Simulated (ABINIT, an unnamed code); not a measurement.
# Be2C (Fm-3m): G0W0 on several meshes in ABINIT, part 2 of 2

How does the mesh move the gap of Be2C (Fm-3m)?

ABINIT 10.8.3.22 (patched build); PBE and many-body steps on it, plane waves. Known limits of the many-body steps: not at the basis limit; coarse k mesh.

So far. Step 4 (4×4×4): The gap on the mesh goes from 1.17 eV to 1.64 eV, a correction of +0.47 eV. Step 5 (Empty states on the mesh, 6×6×6 mesh, 34 bands): On this mesh the gap is 1.174 eV.

The database entry behind the starting cell differs from later determinations by our own check (0.1 to 0.3 % short, probably kX units), so it need not match the best structure at ambient conditions.

## (6) Screening, 6×6×6 mesh, 30 bands, screening to 141.5 eV

This step: RPA screening on PBE, plane waves, norm-conserving pseudopotentials.

Contents of run.abi:

```
acell 3*1.0 Angstrom
rprim 
  -0.000000000000 2.165000000000 2.165000000000
  2.165000000000 0.000000000000 2.165000000000
  2.165000000000 2.165000000000 -0.000000000000
ntypat 2
znucl 4 6
natom 3
typat 1 1 2
xred 
  0.250000000000 0.250000000000 0.250000000000
  0.750000000000 0.750000000000 0.750000000000
  0.000000000000 0.000000000000 0.000000000000
pp_dirpath "pseudos"
pseudos "Be.upf, C.upf"
ecut 38
ngkpt 6 6 6
nshiftk 1
shiftk 0 0 0
kptopt 1
chksymbreak 0
istwfk *1
occopt 1
irdwfk 1
optdriver 3
nband 30
ecuteps 5.2
inclvkb 2
awtr 1
symchi 1
indata_prefix "in"
outdata_prefix "out"
tmpdata_prefix "tmp"
```

On the command line:

```bash
$ abinit run.abi > log
```

Numbers of over 12 decimals in the logs are rounded to 6 here.

The program printed:

```text
.Version 10.8.3.22 of ABINIT. v10.8.2 released Aug 2026.

 Symmetries : space group Fm -3 m (#225); Bravais cF (face-center cubic)
[... echo of the input left out ...]
== DATASET  1 ==================================================================
-   mpi_nproc: 1, omp_nthreads: -1 (-1 if OMP is not activated)

--- !DatasetInfo
iteration_state: {dtset: 1, }
dimensions: {natom: 3, nkpt: 16, mband: 30, nsppol: 1, nspinor: 1, nspden: 1, mpw: 1544, }
cutoff_energies: {ecut:  38.0, pawecutdg:  -1.0, }
electrons: {nelect:   1.20000000E+01, charge:   0.00000000E+00, occopt:   1.00000000E+00, tsmear:   1.00000000E-02, }

 SCREENING: Calculation of the susceptibility and dielectric matrices

 Based on a program developped by R.W. Godby, V. Olevano, G. Onida, and L. Reining.
 Incorporated in ABINIT by V. Olevano, G.-M. Rignanese, and M. Torrent.
.Using double precision arithmetic ; gwpc =  8

[... cell and pseudopotentials left out ...]
--------------------------------------------------------------------------------

 ==== K-mesh for the wavefunctions ====
 Number of points in the irreducible wedge :    16
[... list of points left out ...]
 Together with 48 symmetry operations and time-reversal symmetry
 yields   216 points in the full Brillouin Zone.

 ==== Q-mesh for the screening function ====
 Number of points in the irreducible wedge :    16
[... list of points left out ...]
 Together with 48 symmetry operations and time-reversal symmetry
 yields   216 points in the full Brillouin Zone.

 setmesh: FFT mesh size selected  =    24x   24x   24
          total number of points  =        13824

 vcoul_init : cutoff-mode = AUXILIARY_FUNCTION
 q-points for optical limit:   1
     1)      0.000010    0.000020    0.000030

- screening: taking advantage of time-reversal symmetry
- Maximum band index for partially occupied states nbvw = 6
- Remaining bands to be divided among processors   nbcw = 24
- Number of bands treated by each node ~24

 Number of electrons calculated from density =   12.0000; Expected =   12.0000
 average of density, n =  0.087616
 r_s =    1.3967
 omega_plasma =   28.5526 [eV]

 calculating chi0 at frequencies [eV] :
  1    0.000000E+00    0.000000E+00
  2    0.000000E+00    2.855263E+01

--------------------------------------------------------------------------------
  q-point number  1        q = ( 0.000000, 0.000000, 0.000000) [r.l.u.]
--------------------------------------------------------------------------------
[... chi0 elements left out ...]
 For q-point:  0.000010 0.000020 0.000030
  dielectric constant =   6.8859
  dielectric constant without local fields =   7.5315

  Average fulfillment of the sum rule on Im[epsilon] for q-point    1 :     51.71  [%]
[... wings left out ...]
  q-point number  2        q = ( 0.166667, 0.000000, 0.000000) [r.l.u.]
--------------------------------------------------------------------------------
[... chi0 elements left out ...]
  Average fulfillment of the sum rule on Im[epsilon] for q-point    2 :     74.98  [%]

 [... 14 further q-points ...]
```

This step gave:

```yaml
eps_infinity_with_local_fields_on_this_mesh_along_the_program_s_q_direction: 6.886
the_same_without_local_fields: 7.532
plasma_frequency: 28.55 eV
plane_waves_in_the_screening_matrix: 65
```

## (7) 6×6×6

This step: G0W0 on PBE, plane waves, norm-conserving pseudopotentials.

run.abi, as its differences from that of step 6:

```diff
@@ -24,8 +24,17 @@
 irdwfk 1
-optdriver 3
+optdriver 4
 nband 30
+gwcalctyp 0
+ecutsigx 38
+symsigma 1
+nkptgw 2
+kptgw 
+  0.0000000000 0.0000000000 0.0000000000
+  0.5000000000 0.5000000000 0.0000000000
+bdgw 
+  4 9
+  5 8
 ecuteps 5.2
-inclvkb 2
-awtr 1
-symchi 1
+irdscr 1
+ppmodel 1
 indata_prefix "in"
```

On the command line:

```bash
$ abinit run.abi > log
```

The program printed:

```text
.Version 10.8.3.22 of ABINIT. v10.8.2 released Aug 2026.

 Symmetries : space group Fm -3 m (#225); Bravais cF (face-center cubic)
[... echo of the input left out ...]
== DATASET  1 ==================================================================
-   mpi_nproc: 1, omp_nthreads: -1 (-1 if OMP is not activated)

--- !DatasetInfo
iteration_state: {dtset: 1, }
dimensions: {natom: 3, nkpt: 16, mband: 30, nsppol: 1, nspinor: 1, nspden: 1, mpw: 1544, }
cutoff_energies: {ecut:  38.0, pawecutdg:  -1.0, }
electrons: {nelect:   1.20000000E+01, charge:   0.00000000E+00, occopt:   1.00000000E+00, tsmear:   1.00000000E-02, }

 SIGMA: Calculation of the GW corrections

 Based on a program developped by R.W. Godby, V. Olevano, G. Onida, and L. Reining.
 Incorporated in ABINIT by V. Olevano, G.-M. Rignanese, and M. Torrent.
.Using double precision arithmetic ; gwpc =  8

[... cell and pseudopotentials left out ...]
--------------------------------------------------------------------------------

 ==== K-mesh for the wavefunctions ====
 Number of points in the irreducible wedge :    16
[... list of points left out ...]
 Together with 48 symmetry operations and time-reversal symmetry
 yields   216 points in the full Brillouin Zone.

 ==== Q-mesh for screening function ====
 Number of points in the irreducible wedge :    16
[... list of points left out ...]
 Together with 48 symmetry operations and time-reversal symmetry
 yields   216 points in the full Brillouin Zone.

 vcoul_init : cutoff-mode = AUXILIARY_FUNCTION
 q-points for optical limit:   1
     1)      0.000010    0.000020    0.000030
 setmesh: FFT mesh size selected  =    36x   36x   36
          total number of points  =        46656

 Number of electrons calculated from density =   12.0000; Expected =   12.0000
[...]
number of omega for Sigma on real axis              0
 max omega for Sigma on real axis  [eV]           0.00
 zcut for avoiding poles [eV]                     0.10

 EPSILON^-1 parameters (SCR file):
 dimension of the eps^-1 matrix on file             65
 dimension of the eps^-1 matrix used                65
 number of plane-waves for wavefunctions          1471
 number of bands                                    30
 number of q-points in IBZ                          16
 number of frequencies                               2
 number of real frequencies                          1
 number of imag frequencies                          1

 matrix elements of self-energy operator (all in [eV])

 Perturbative Calculation

--- !SelfEnergy_ee
iteration_state: {dtset: 1, }
kpoint     : [   0.000,    0.000,    0.000, ]
spin       : 1
KS_gap     :    4.172
QP_gap     :    5.139
Delta_QP_KS:    0.967
data: !SigmaeeData |
     Band     E0 <VxcDFT>   SigX SigC(E0)      Z dSigC/dE  Sig(E)    E-E0       E
        4   8.015 -15.014 -17.018   2.029   0.807  -0.239 -14.994   0.020   8.035
        5   8.015 -15.014 -17.018   2.029   0.807  -0.239 -14.994   0.020   8.035
        6   8.015 -15.014 -17.018   2.029   0.807  -0.239 -14.994   0.020   8.035
[...]
--- !SelfEnergy_ee
iteration_state: {dtset: 1, }
kpoint     : [   0.500,    0.500,    0.000, ]
spin       : 1
KS_gap     :    5.895
QP_gap     :    6.878
Delta_QP_KS:    0.983
data: !SigmaeeData |
     Band     E0 <VxcDFT>   SigX SigC(E0)      Z dSigC/dE  Sig(E)    E-E0       E
[...]
7   9.189 -11.125  -6.892  -3.595   0.829  -0.206 -10.596   0.529   9.718
        8  13.803 -12.532  -6.977  -4.417   0.821  -0.218 -11.597   0.935  14.738

== END DATASET(S) ==============================================================
================================================================================

 -outvars: echo values of variables after computation  --------
           etotal      0.0000000000E+00
            nband          30
             nkpt          16
          spgroup         225
 [... the other variables as echoed above ...]

 Calculation completed.
```

Numbers from this step:

```
G0W0 gap on the points computed              : 1.683 eV
starting gap on the mesh                     : 1.174 eV
k of the valence top                         : 0, 0, 0
k of the conduction bottom                   : 0.5, 0.5, 0
Z at the valence top                         : 0.807
Z at the conduction bottom                   : 0.829
least direct G0W0 gap on the computed points : 5.139 eV
```

Against G0W0 in ABINIT (4×4×4 mesh, 30 bands, screening to 141.5 eV, Godby-Needs plasmon pole), the gap moves by +0.039 eV.

## (8) The runs together

| run | mesh | bands | screening cutoff (eV) | DFT gap (eV) | gap on the mesh (eV) | direct (eV) | ε∞ used |
| --- | --- | --- | --- | --- | --- | --- | --- |
| 4×4×4 | 4×4×4 | 30 | 141.5 | 1.174 | 1.644 | 5.107 | 8.26 |
| 6×6×6 | 6×6×6 | 30 | 141.5 | 1.174 | 1.683 | 5.139 | 6.89 |

## (9) Outcome

```json
{
 "4×4×4": "1.644 eV",
 "6×6×6": "1.683 eV",
 "known limits": "not at the basis limit; coarse k mesh"
}
```

6×6×6: +0.039 eV against 4×4×4. Bands and cutoff are finite, so the gap is not at the basis limit. The miss can reach some tenths of an eV and take either sign; the mesh is an error of its own. In the G0W0 runs levels were corrected at 2 k points alone, so a gap called «on the mesh» is the least over those, and an edge elsewhere would be missed. The 4×4×4 mesh is coarse for this cell, which bears on the long-range parts of exchange and screening.

[Paths, hosts, dates, memory and timing lines, banners, echoed tables and standing remarks are left out of the program output.]

[Logs are printed without paths, hosts, clocks, repeated set-up lines and the standing remarks that a program may print on its own settings, such as how far it seeks lower states.]

[Runs of the session that timed out or met a known fault of the program may be left out.]

[Hosts, paths, dates, database ids (printed as entryN), source tags and the programs' standing remarks are cut or masked in the printed files.]

[G0W0 gaps are taken among the corrected bands and points alone; a level outside them can change the order at an edge.]

[Where the unnamed code stands beside ABINIT at settings called matched, ABINIT's density can come from a denser mesh and the files from another edition; pairs whose starting gaps differed by over 0.03 eV were left out, so agreement reads better than it is.]
